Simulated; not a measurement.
# The vacancy V_Ga in GaP (F-43m) at charge 0, part 2 of 2

Aim: the structure, spin and electronic states of V_Ga in GaP (F-43m) with charge 0. The model is a cell of 54 host atoms with 1 Ga taken out.

Plane-wave PAW DFT, r2SCAN and HSE06; relaxation and single points of a defect supercell.

So far. Step 3 (Single point on the relaxed structure): Under r2SCAN at the first k-point of a 2×2×2 shifted mesh, the highest filled state is spin up, spread over 30 of 53 atoms, and the lowest empty one, 0.32 eV above it, is spin down, spread over 5 of 53 atoms.

## 3. Single point on the relaxed structure (continued)

Level of this step: plane-wave PAW DFT, r2SCAN; single point of a supercell; PAW set soft_1.

Isotropic hyperfine couplings from the contact spin densities (Fermi contact term with core polarisation, no dipolar part), the largest:

| atom | isotope | distance from the centre (Å) | contact spin density (e/Å³) | A (MHz) |
| --- | --- | --- | --- | --- |
| P22 | 31P | 2.34 | 2.00 | 179.3 |
| P24 | 31P | 2.37 | 1.87 | 167.5 |
| P28 | 31P | 2.36 | 1.87 | 167.4 |
| P40 | 31P | 2.37 | 1.87 | 167.3 |
| P4 | 31P | 5.94 | 0.366 | 32.7 |
| P34 | 31P | 5.94 | 0.365 | 32.7 |
| P20 | 31P | 5.94 | 0.365 | 32.6 |
| P16 | 31P | 5.94 | 0.348 | 31.1 |
| P2 | 31P | 5.94 | 0.348 | 31.1 |
| P32 | 31P | 5.94 | 0.347 | 31.0 |

## 4. Levels and charges at this geometry, HSE06

Exact exchange opens the gap and lessens the self-interaction that spreads bound carriers; this run is a single point, since a relaxation would cost many times more. This run also reports how far each state near the gap is spread, and the spin density at the nuclei.

q0_M3.hybm/input.yaml

```yaml
crystal:
  checkpoint: "../q0_M3.relax.run"
  host: checkpoint
basis:
  ecutwfc: 420
  xc_grid: 2
hamiltonian:
  xc: hse06
  pseudopotentials: { kind: paw, paw: { folder: soft_1 } }
kpoints:
  mp_grid: { grid: [2, 2, 2], shift: [0.5, 0.5, 0.5] }
magnetization:
  spin_polarized: true
  initial_magnetization: 3
  spin_locking: { lock_magnetization: hard }
scf:
  occupations: { method: fermi_dirac, width: 0.01 }
  max_iter: 60
output:
  forces: true
  charged_corrections:
    epsilon: 10.68
    static_epsilon: 12.72
    defect_position: [0.666667, 0.333333, 0.666667]
  eigenvalues: true
  eigenstates: { localisation: true }
  efg: {}
checkpoint:
  write: "../q0_M3.hybm.run"
  compress: false
  write_wavefunctions: false
  write_every: 100000
```

On the command line:

```console
dft run input.yaml --threads 32 --pin off --max-ram 84787MiB --backend cuda --events-out ev --progress --plain --runs-dir out --max-vram 78GiB
```

Numbers of over 12 decimals in the logs are rounded to 6 here.

The log of the run:

```text
[...]
Crystal: 53 atoms, lattice volume = 1093.658 Å³
Basis set: ecut = 420 eV, 21331 PW (Γ), exchange–correlation on 160×160×160 points (8 copies of the dense FFT grid, shifted against one another)
Bands: 291, of which v1, the nominal top of the filled ones, is band 237 counted from 1 (236 counted from 0)
Symmetry: 1 space group operations
[...]
k-points: 4 of 8 (time reversal used)
[...]
Starting moments: Σ|m| = 3 μB on 4 of 53 sites
[...]
SCF iter   2: F=—  HF=-118780.636358 eV  |Δ(HF+E_count)|=    4.59e0  Δρ=1.51e-2 (↑1.51e-2 ↓1.50e-2)  dr2=6.87e0  dr2_m=5.80e-2  M=3.000 μB ∫|m|=3.071 μB  Hψ=5215
[...]
SCF iter  24: F=-118780.456401 eV  HF=-118780.456401 eV  |Δ(HF+E_count)|=  8.73e-11  Δρ=1.27e-7 (↑8.43e-8 ↓1.27e-7)  dr2=2.24e-10  dr2_m=1.01e-10  M=3.000 μB ∫|m|=3.072 μB  Hψ=4275
[...]
hybrid SCF converged: 2 outer / 18 inner (+24 warm-up), last move |dexx| = 3.56e-5 eV, tail = 7.56e-7 eV
Magnetization: 3.0000 μB (238.0000 up, 235.0000 down)
Absolute magnetization: 3.2424 μB (∫|ρ↑−ρ↓|, with the PAW one-centre terms)
[...]
Per-site moments (μB) at R_I (Å): [(0.000168859, 0.973745), (0.051508, 0.973119), (9.627701411876399e-5, 0.973277), [... 6 left out ...]
Free energy (F): -118807.999111 eV
Frozen-core exchange: fock
[...]
Internal energy: -118807.999111 eV  (E = F + TS)
E sigma→0 (E₀):  -118807.999111 eV
Fermi energy:    6.425476 (↑ 7.592267, ↓ 6.344571) eV
[...]
--- Forces (eV/Å), atoms counted from 1 ---
  atom   1  Ga    -0.00039425     0.00590384     0.00122681
  atom   2  P     -0.00609712    -0.01319227    -0.00104702
  [... 4 atoms left out ...]
  [... 47 more lines of this table ...]
  max |Σ_I F_I| component: 2.16e-4 eV/Å
[...]
--- Band table (eV; the first three rows and the last of 8) ---
[...]
```

Wall time 50 s (1 × NVIDIA GB200 with 32 threads of Arm Neoverse V2, shared host); peak memory 5 GiB; 5.6 min of CPU time.

Under HSE06 at a 2×2×2 shifted mesh the largest force component on this structure is 0.06 eV/Å.

Under HSE06 at the first k-point of a 2×2×2 shifted mesh, the highest filled state is spin up, spread over 35 of 53 atoms, and the lowest empty one, 0.75 eV above it, is spin down, spread over 4 of 53 atoms.

The largest moments in the atoms' spheres: P40 0.31, P28 0.31, P24 0.31, P22 0.29, P34 0.06, P4 0.06 μB.

Contact couplings A = (2/3) μ0 ge μB gN μN ρs / (2S h), for each element's most abundant magnetic isotope:

| atom | isotope | distance from the centre (Å) | contact spin density (e/Å³) | A (MHz) |
| --- | --- | --- | --- | --- |
| P22 | 31P | 2.34 | 1.66 | 148.4 |
| P24 | 31P | 2.37 | 1.54 | 137.5 |
| P28 | 31P | 2.36 | 1.53 | 137.3 |
| P40 | 31P | 2.37 | 1.53 | 136.9 |
| P4 | 31P | 5.94 | 0.252 | 22.6 |

From the caveats of place-levels on the HSE06 run of this state at a 2×2×2 shifted mesh, each cut to its opening words:

- charge 0 (3 μB): its alignment with the host at atomic sites is doubtful: the mean over the far sites moves by -0.0789 eV from their farther parts to their nearer, more than [...]
- charge 0 (3 μB): it set out from the moments of a save, which an earlier run chose
- charge 0 (3 μB): flagged: stability check not made

## 5. Summary of results

```json
{
  "charge": "0",
  "total moment": "3.00 μB, locked in the input",
  "energy gained in the first finished relaxation of this state as set up": "0.78 eV, from the randomly displaced start",
  "largest displacement from the ideal sites (r2SCAN)": "0.03 Å",
  "atoms nearest to the centre (r2SCAN)": "P 2.34, P 2.36, P 2.37, P 2.37, Ga 3.82, Ga 3.83, Ga 3.83, Ga 3.83, Ga 3.83, Ga 3.84, Ga 3.84, Ga 3.84, Ga 3.84, Ga 3.84 Å",
  "highest filled state at the first k-point (r2SCAN, 2×2×2 shifted mesh)": "spin up, spread over 30 of 53 atoms",
  "lowest empty state at the first k-point (r2SCAN, 2×2×2 shifted mesh)": "0.32 eV above it, spin down, spread over 5 of 53 atoms",
  "largest moment in an atom's sphere (r2SCAN, 2×2×2 shifted mesh)": "0.30 μB on P40, 2.4 Å from the centre; 3 others come within a tenth of that",
  "largest contact hyperfine coupling (r2SCAN, 2×2×2 shifted mesh)": "179 MHz (31P, P22)",
  "highest filled state at the first k-point (HSE06, 2×2×2 shifted mesh)": "spin up, spread over 35 of 53 atoms",
  "lowest empty state at the first k-point (HSE06, 2×2×2 shifted mesh)": "0.75 eV above it, spin down, spread over 4 of 53 atoms",
  "largest moment in an atom's sphere (HSE06, 2×2×2 shifted mesh)": "0.31 μB on P40, 2.4 Å from the centre; 3 others come within a tenth of that",
  "largest contact hyperfine coupling (HSE06, 2×2×2 shifted mesh)": "148 MHz (31P, P22)"
}
```

What this shows: At charge 0 the cell relaxes by 0.78 eV from its start (a figure that depends in part on that start) in its first finished relaxation; after the last one (r2SCAN) atoms stand up to 0.03 Å from the ideal sites; at the first k-point (r2SCAN, 2×2×2 shifted mesh) the highest filled state is spread over 30 of 53 atoms and the lowest empty one lies 0.32 eV above it. place-levels (HSE06) holds charge 0 at 3 μB (lowest) and 1 μB (0.06 eV over the lowest), and puts (+1/0) at -0.15 eV and (0/−1) at 0.32 eV above the valence top, with a gap of 2.29 eV. The energy fell by 0.782 eV from the randomly displaced start; against the sites as typed, Ga29 ends farthest off, by 0.03 Å, once the mean shift is taken out. What this leaves open (r2SCAN results): r2SCAN makes the gap too small and tends to spread out bound carriers.

[Logs are printed without paths, hosts, clocks, repeated set-up lines and the standing remarks that a program may print on its own settings, such as how far it seeks lower states.]

[Hosts, paths, dates, database ids (printed as entryN), source tags and the programs' standing remarks are cut or masked in the printed files.]

[A defect's name tells the site on which it was built; relaxed atoms can leave that site.]

[For some hosts the program warned that the k-mesh of the response run may be too coarse for force constants and the static dielectric constant; such warnings are not shown here.]
